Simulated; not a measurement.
# How CsI absorbs and reflects light

What colour and refractive index does CsI have at this level of theory?

Program: an electronic-structure code. Level of theory: DFT, PBE, plane-wave PAW, default files, scalar-relativistic, independent-particle optical response without local fields. Results are calculated unless marked as measured.

## (1) The structure

It takes space group Pm-3m (No. 221, cubic). The conventional cell has a = 4.567 Å, b = 4.567 Å, c = 4.567 Å, α = 90.00°, β = 90.00°, γ = 90.00°. Nearest to Cs lie 8 I at 3.95 Å. Nearest to I lie 8 Cs at 3.95 Å. Farther neighbours and most contacts between anions are not listed.

Coordinates:

```cif
data_structure
_symmetry_space_group_name_H-M 'P 1'
_symmetry_Int_Tables_number 1
_cell_length_a 4.5667
_cell_length_b 4.5667
_cell_length_c 4.5667
_cell_angle_alpha 90.000
_cell_angle_beta 90.000
_cell_angle_gamma 90.000
_cell_volume 95.24
loop_
_atom_site_label
_atom_site_type_symbol
_atom_site_fract_x
_atom_site_fract_y
_atom_site_fract_z
_atom_site_occupancy
Cs1 Cs 0.00000 0.00000 0.00000 1
I2 I 0.50000 0.50000 0.50000 1
```

## (2) Ground state and bands

The self-consistent density comes first; it also tells whether there is a gap, which decides the occupations and the need for a Drude term.

This step: DFT, PBE, plane-wave PAW, default files, scalar-relativistic, ground state.

Input file input.yaml:

```yaml
crystal:
  lattice:
    - [4.5667, 0.0, 0.0]
    - [0.0, 4.5667, 0.0]
    - [0.0, 0.0, 4.5667]
  atoms:
    - { symbol: Cs, position: [0.0, 0.0, 0.0] }
    - { symbol: I, position: [0.5, 0.5, 0.5] }
kpoints:
  mp_grid: { grid: [5, 5, 5] }
  band_path:
    path:
      - [[0.0, 0.0, 0.0], [0.0, 0.5, 0.0], [0.5, 0.5, 0.0], [0.0, 0.0, 0.0], [0.5, 0.5, 0.5], [0.0, 0.5, 0.0]]
      - [[0.5, 0.5, 0.0], [0.5, 0.5, 0.5]]
    npoints: 10
scf:
  occupations: { method: fermi_dirac, width: 0.05 }
  n_extra_bands: 6
hamiltonian:
  xc: pbe
  pseudopotentials: { kind: paw }
output:
  forces: true
  stress: true
  populations: true
  write_bands: true
  write_density: true
  write_potential: true
  elf: true
  volumetric_format: npy
```

The run is started by

```console
> dft run input.yaml --threads 4 --pin off --max-ram 8192MiB --backend cpu --events-out ev --progress --plain --runs-dir out
```

Numbers of over 12 decimals in the logs are rounded to 6 here.

The log of the run:

```text
scf.n_extra_bands = 6 over 13 filled bands (N_el = 26.0): the run solves 19 bands
Engine: dft, aarch64-unknown-linux-gnu
Pseudopotentials: kind: paw
Pseudopotential: Cs, paw, valence charge 9, recommended cutoff 420 eV (normal), Cs.paw
Pseudopotential: I, paw, valence charge 17, recommended cutoff 420 eV (normal), I.paw
Functional definition: PBE
  parameter kappa = 0.804
  parameter beta = 0.066725
  exchange = pbe_x(kappa = kappa, mu = beta*pi^2/3)
  correlation = pbe_c(beta = beta)
Crystal: 2 atoms, lattice volume = 95.237 Å³
Basis set: ecut = 420 eV, 1863 PW (Γ), exchange–correlation on 64×64×64 points (8 copies of the dense FFT grid, shifted against one another)
Bands: 19, of which v1, the nominal top of the filled ones, is band 13 counted from 1 (12 counted from 0)
Symmetry: 48 space group operations
Space group: Pm-3m (ITA 221), of the structure as read, at distance tolerance 4.6e-5 Å
k-points: 10 of 125
Non-local potential: Cs, projectors of the file, l = 0: 3, l = 1: 2, l = 2: 2, l = 3: 2
Non-local potential: I, projectors of the file, l = 0: 2, l = 1: 2, l = 2: 2, l = 3: 2
PAW form: soft (Blöchl's): semilocal exchange-correlation on the pseudo side does not see the compensation charge
PAW one-centre angular grid: Cs, 194 points (default); XC on 64 Gauss nodes
PAW one-centre angular grid: I, 590 points (default); XC on 64 Gauss nodes
Initial density: superposition of atomic densities (neutral atoms: chi_scale 0, normalization atom), corrected by the library's trained network
Initial wavefunctions: pseudopotential atomic-orbital guess
Functional: x = pbe(κ = 0.804, μ = 0.219515), c = pbe(β = 0.066725)
SCF iter   1: F=—  HF=-13186.737656 eV  |F-HF|=—  |Δ(HF+E_count)|=         —  Δρ=3.65e-4  dr2=8.09e-5  ethr=1.77e-3  ⟨swp⟩=9.1  Hψ=1133  notcnv=0
preconditioner: auto → Resta (q_TF=auto, 2.197 Å⁻¹)  ε∞=2.5  [insulator: Δε(μ)=3.943 eV  Ē_g=11.466 eV  σ=0.050 eV  W_gap=1.00  n_scr=18 (ndim 8)  ℏωp=14.2 eV  f_vac=0.025  D(μ)=0.00/eV (n_scr^D=0)  ε∞_Penn≈2.5]
SCF iter   2: F=—  HF=-13186.738543 eV  |F-HF|=—  |Δ(HF+E_count)|=   8.87e-4  Δρ=2.35e-4  dr2=5.51e-5  ethr=3.11e-7  ⟨swp⟩=3.4  Hψ=466  notcnv=0  defer=6
SCF iter   3: F=—  HF=-13186.738747 eV  |F-HF|=—  |Δ(HF+E_count)|=   2.05e-4  Δρ=9.73e-5  dr2=8.73e-6  ethr=2.12e-7  ⟨swp⟩=2.0  Hψ=244  notcnv=0  defer=6
SCF iter   4: F=—  HF=-13186.738789 eV  |F-HF|=—  |Δ(HF+E_count)|=   4.18e-5  Δρ=2.34e-5  dr2=3.39e-7  ethr=3.36e-8  ⟨swp⟩=2.0  Hψ=244  notcnv=0  defer=6
SCF iter   5: F=—  HF=-13186.738789 eV  |F-HF|=—  |Δ(HF+E_count)|=   1.48e-7  Δρ=7.61e-6  dr2=1.08e-7  ethr=1.30e-9  ⟨swp⟩=2.0  Hψ=304  notcnv=0  defer=6
SCF iter   6: F=-13186.738789 eV  HF=-13186.738789 eV  |F-HF|=8.41e-9  |Δ(HF+E_count)|=   2.02e-8  Δρ=2.43e-6  dr2=1.38e-8  ethr=3.85e-10  ⟨swp⟩=13.6  Hψ=1386  notcnv=0
SCF 1 converged in 6 iterations: F = -13186.738789 eV  dr2 = 1.38e-8
  greatest PAW one-centre occupation: 0.999 electrons in one spin orbital (limit 2), on the I atom at site 1 (counted from 0), in its partial waves of l = 2
NSCF: frozen V_eff on 62 k-points
SCF converged after 6 iterations
Free energy (F): -13186.738789 eV
Harris-Foulkes:  -13186.738789 eV  (|F-HF|=8.41e-9)
Internal energy: -13186.738789 eV  (E = F + TS)
E sigma→0 (E₀):  -13186.738789 eV
Fermi energy:    5.979176 eV
--- Per-component energies (eV) ---
  E_band       = -434.273829
  E_kinetic    = 331.755057
  E_local      = -2447.970870  (includes V_loc(G=0)·N_el)
  E_nonlocal   = -60.040833
  E_hartree    = 1218.309036
  E_xc         = -303.041225
  E_vxc        = -255.935569  (∫ρ·V_xc dr)
  E_paw        = -9883.759850  (= ΣΔE_a)
  E_vpaw       = -438.694037  (= ΣTr[D̂ρ^β])
  E_aug_tail   = 0.000003  (compensation charges beyond the density's cutoff)
  E_ewald      = -2041.990108
  E_smearing   = -0.000000  (= −TS)
  E_closure    = -0.000000  (closes the sum)
  Σ components = -13186.738789   (vs F -13186.738789, Δ=0.00e0)
--- Forces (eV/Å), atoms counted from 1 ---
  atom   1  Cs    -0.00000000     0.00000000    -0.00000000
  atom   2  I     -0.00000000    -0.00000000     0.00000000
  max |Σ_I F_I| component: 4.08e-30 eV/Å
--- Stress (GPa, compression-positive) ---
        0.756058      -0.000000       0.000000
        0.000000       0.756058      -0.000000
        0.000000       0.000000       0.756058
  P = ⅓ Tr σ = 0.7561 GPa (7.561 kbar)
--- Band table (eV; the first three rows and the last of 10) ---
  k-point 0: bands = [... 9 lower, -3.0906, 3.8966, 3.8966, 3.8966, 7.8715, 8.1779, 8.1779, 11.7670, ... 2 higher]
  k-point 1: bands = [... 9 lower, -3.0689, 3.2755, 3.8460, 3.8460, 8.4131, 8.6451, 9.0329, 11.6561, ... 2 higher]
  k-point 2: bands = [... 9 lower, -3.0330, 2.5380, 3.7608, 3.7608, 9.0126, 10.0931, 10.4990, 11.0240, ... 2 higher]
  k-point 9: bands = [... 9 lower, -3.3241, 2.8042, 2.8042, 2.9327, 10.1034, 10.7239, 10.7239, 11.7378, ... 2 higher]
--- Löwdin populations: 2 sites ---
  site symbol       q [e]
     0     Cs      8.2736
     1      I     17.6492
  spilling = 0.002971 (of n_electrons = 26.000000)
```

It took 0.96 s on 4 threads of Arm Neoverse V2, shared host; peak memory 0.35 GiB.

The column dr2 measures how far the density is from self-consistency, as an energy; F and HF (Harris–Foulkes) agree once it is small.

Read-outs, printed or worked out from the files:

| Property | Result |
| --- | --- |
| free energy | -13186.7388 eV |
| Fermi energy | 5.979 eV |
| gap by band count | 3.934 eV |
| electrons | 26 |
| symmetry operations | 48 |
| pressure | 0.7561 GPa |
| gap on the k-mesh | 3.934 eV |
| volume | 95.24 Å³ |
| gap on the path | 3.889 eV |
| least direct gap on the path | 3.975 eV |

There is a gap, 3.89 eV on the path, so no carriers' term is needed. The cell is left with a pressure of 0.8 GPa, as it stands unrelaxed at this level.

Electronic bands along the path, in eV, zero at the Fermi level; v1 is the highest filled band, c1 the lowest empty one:

| point | v4 | v3 | v2 | v1 | c1 | c2 | c3 | c4 |
| --- | --- | --- | --- | --- | --- | --- | --- | --- |
| Γ | -9.07 | -2.08 | -2.08 | -2.08 | 1.89 | 2.20 | 2.20 | 5.79 |
| halfway | -9.04 | -2.93 | -2.16 | -2.16 | 2.56 | 3.01 | 3.45 | 5.67 |
| X | -9.01 | -3.55 | -2.23 | -2.23 | 3.21 | 4.50 | 4.74 | 4.75 |
| halfway | -8.99 | -3.21 | -2.58 | -2.12 | 2.96 | 3.54 | 4.78 | 4.84 |
| M | -8.97 | -2.85 | -2.85 | -2.00 | 2.26 | 2.94 | 4.12 | 4.12 |
| halfway | -9.01 | -2.94 | -2.54 | -2.14 | 3.03 | 3.25 | 4.08 | 4.76 |
| Γ | -9.07 | -2.08 | -2.08 | -2.08 | 1.89 | 2.20 | 2.20 | 5.79 |
| halfway | -9.13 | -2.72 | -2.69 | -2.69 | 3.98 | 3.98 | 4.22 | 4.29 |
| R | -9.32 | -3.30 | -3.30 | -3.30 | 5.19 | 5.19 | 5.19 | 5.88 |
| halfway | -9.17 | -3.13 | -2.83 | -2.48 | 3.51 | 3.84 | 3.98 | 5.36 |
| X | -9.01 | -3.55 | -2.23 | -2.23 | 3.21 | 4.50 | 4.74 | 4.75 |
| jump to M | -8.97 | -2.85 | -2.85 | -2.00 | 2.26 | 2.94 | 4.12 | 4.12 |
| halfway | -9.15 | -3.08 | -3.08 | -2.74 | 3.37 | 4.39 | 4.45 | 4.45 |
| R | -9.32 | -3.30 | -3.30 | -3.30 | 5.19 | 5.19 | 5.19 | 5.88 |

ELF in the ac plane at fractional y = 0.000, with atoms of Cs within 0.2 Å of it. It is the smooth field of the valence electrons, not physical close to the nuclei.

Values, 14 rows by 14 columns, each cell a mean:
```
0.11 0.44 0.84 0.87 0.67 0.23 0.02 0.01 0.06 0.41 0.78 0.89 0.73 0.26
0.64 0.79 0.88 0.81 0.52 0.12 0.01 0.01 0.03 0.25 0.66 0.87 0.86 0.73
0.89 0.88 0.84 0.63 0.25 0.04 0.01 0.01 0.02 0.09 0.39 0.75 0.87 0.89
0.80 0.75 0.57 0.24 0.06 0.02 0.02 0.02 0.02 0.03 0.10 0.39 0.66 0.78
0.46 0.36 0.18 0.05 0.02 0.02 0.03 0.03 0.02 0.02 0.03 0.09 0.25 0.41
0.07 0.05 0.02 0.02 0.02 0.03 0.03 0.04 0.03 0.02 0.02 0.02 0.03 0.06
0.01 0.01 0.01 0.01 0.02 0.03 0.04 0.04 0.04 0.03 0.02 0.01 0.01 0.01
0.02 0.02 0.01 0.01 0.02 0.03 0.04 0.04 0.03 0.03 0.02 0.01 0.01 0.02
0.26 0.19 0.08 0.03 0.02 0.02 0.03 0.03 0.03 0.02 0.02 0.04 0.12 0.23
0.71 0.63 0.43 0.15 0.04 0.02 0.02 0.02 0.02 0.02 0.06 0.25 0.52 0.67
0.88 0.86 0.77 0.47 0.15 0.03 0.01 0.01 0.02 0.05 0.24 0.63 0.81 0.87
0.80 0.86 0.88 0.77 0.43 0.08 0.01 0.01 0.02 0.18 0.57 0.84 0.88 0.84
0.28 0.58 0.86 0.86 0.63 0.19 0.02 0.01 0.05 0.36 0.75 0.88 0.79 0.44
0.02 0.28 0.80 0.88 0.71 0.26 0.02 0.01 0.07 0.46 0.80 0.89 0.64 0.11
```
Atoms in or near the plane, at fractional coordinates: Cs at (0.00, 0.00).

Valence density in the ac plane at fractional y = 0.000, with atoms of Cs within 0.2 Å of it. It is the smooth field of the valence electrons, not physical close to the nuclei.

Ten even steps from '_' (0.0 e/Å³) to '@' (1.1 e/Å³), each cell a mean:
```
--##@@++..__________::##@@++
@@@@##--..__________..++%%@@
%%**==..______________::++##
::::..__________________..::
____________________________
____________________________
____________________________
____________________________
____________________________
....____________________....
++==::..______________..--++
@@@@**::____________..==##@@
++%%@@==..__________::**@@##
__++@@++..__________::%%@@--
```
Atoms in or near the plane, at fractional coordinates: Cs at (0.00, 0.00).

(Part 1 of 2 ends here.)

[Logs are printed without paths, hosts, clocks, repeated set-up lines and the standing remarks that a program may print on its own settings, such as how far it seeks lower states.]

[Hosts, paths, dates, database ids (printed as entryN), source tags and the programs' standing remarks are cut or masked in the printed files.]
